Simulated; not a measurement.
# GaSb (F-43m): optical mode 1, doublet against strain, fitted and tested on a withheld row

The database entry behind the starting cell differs from later determinations by our own check (about 0.4 % long), so it need not match the best structure at ambient conditions.

System: GaSb (F-43m), 1 Ga and 1 Sb in the cell. From the study “GaSb (F-43m): modes against uniaxial strain along [001]”.

Method: DFT PBEsol, scalar-relativistic, plane waves, PAW; PAW set soft_1. Settings shared by all rows: cutoff 420 eV, 12×12×12 k-mesh, Gaussian occupations. These are harmonic frequencies at zero temperature: anharmonic shifts, linewidths and thermal expansion are left out. Spin-orbit coupling is left out, which can matter for the heavy elements here. The PAW files were made for PBE; the program adapts parts of them to the functional of the run, but their partial waves stay those of PBE, an approximation that was not tested in this session. Only the zone centre was solved, so an instability at another wavevector cannot show here. The k mesh is shifted off Γ, so the gap on the mesh misses a band edge that lies there. The shift also lowers the symmetry that the program can use, which splits degenerate modes slightly; labels are left out.

Optical modes are counted from below at rest and tracked from member to member by their patterns, and modes that stay within 0.3 cm⁻¹ of each other stand once; labels, where given, are those at rest; the edges not held and the atoms are relaxed in each cell; all runs use 12×12×12 k points and Gaussian smearing of 0.015 eV.

Computed values, one withheld:

| strain (%) | optical mode 1, doublet (cm⁻¹) |
| --- | --- |
| -4 | 224.35 |
| -3 | 223.58 |
| -2 | 222.67 |
| -1 | 221.63 |
| 0 | 220.48 |
| 1 | ? |
| 2 | 217.80 |
| 3 | 216.31 |
| 4 | 214.70 |

**Question.** What optical mode 1, doublet should the row at strain = 1 % hold? Fit a suitable law to the other rows.

**Law.** A mode that keeps its pattern shifts smoothly with strain, linearly at first; a cubic holds the slope and its change. In symbols, ω = c0 + c1 x + c2 x² + c3 x³, x in %, with optical mode 1, doublet in cm⁻¹.

**Fit.** Least squares on 8 rows gives c0 = 220.475, c1 = -1.2196, c2 = -0.059293 and c3 = 8.4040e-4.

| strain (%) | computed | fit | computed − fit |
| --- | --- | --- | --- |
| -4 | 224.35 | 224.351 | -0.001 |
| -3 | 223.58 | 223.577 | 0.003 |
| -2 | 222.67 | 222.670 | 0.000 |
| -1 | 221.63 | 221.634 | -0.004 |
| 0 | 220.48 | 220.475 | 0.005 |
| 2 | 217.80 | 217.805 | -0.005 |
| 3 | 216.31 | 216.305 | 0.005 |
| 4 | 214.70 | 214.702 | -0.002 |

At zero strain the mode shifts by -1.22 cm⁻¹, or -0.553 %, for each percent of strain.

**Prediction.** At strain = 1 % the law predicts 219.197 cm⁻¹. The computed value is 219.19 cm⁻¹, within one unit of its last digit of the prediction. The row lies between fitted rows, so this is an interpolation. The miss is of the size of the rounding of the printed values.

Wall times in the study that this comes from, which may hold more runs than are used here (PBEsol, GaSb, 2 atoms, k-mesh 12×12×12, cutoff 420 eV), all on 4 threads of Intel Xeon at 2.60GHz (Ice Lake), shared host:

| run | runs | wall time |
| --- | --- | --- |
| cell relaxation | 10 | 8 to 35 s each |
| DFPT phonons | 9 | 30 to 81 s each |

[Hosts, paths, dates, database ids (printed as entryN), source tags and the programs' standing remarks are cut or masked in the printed files.]
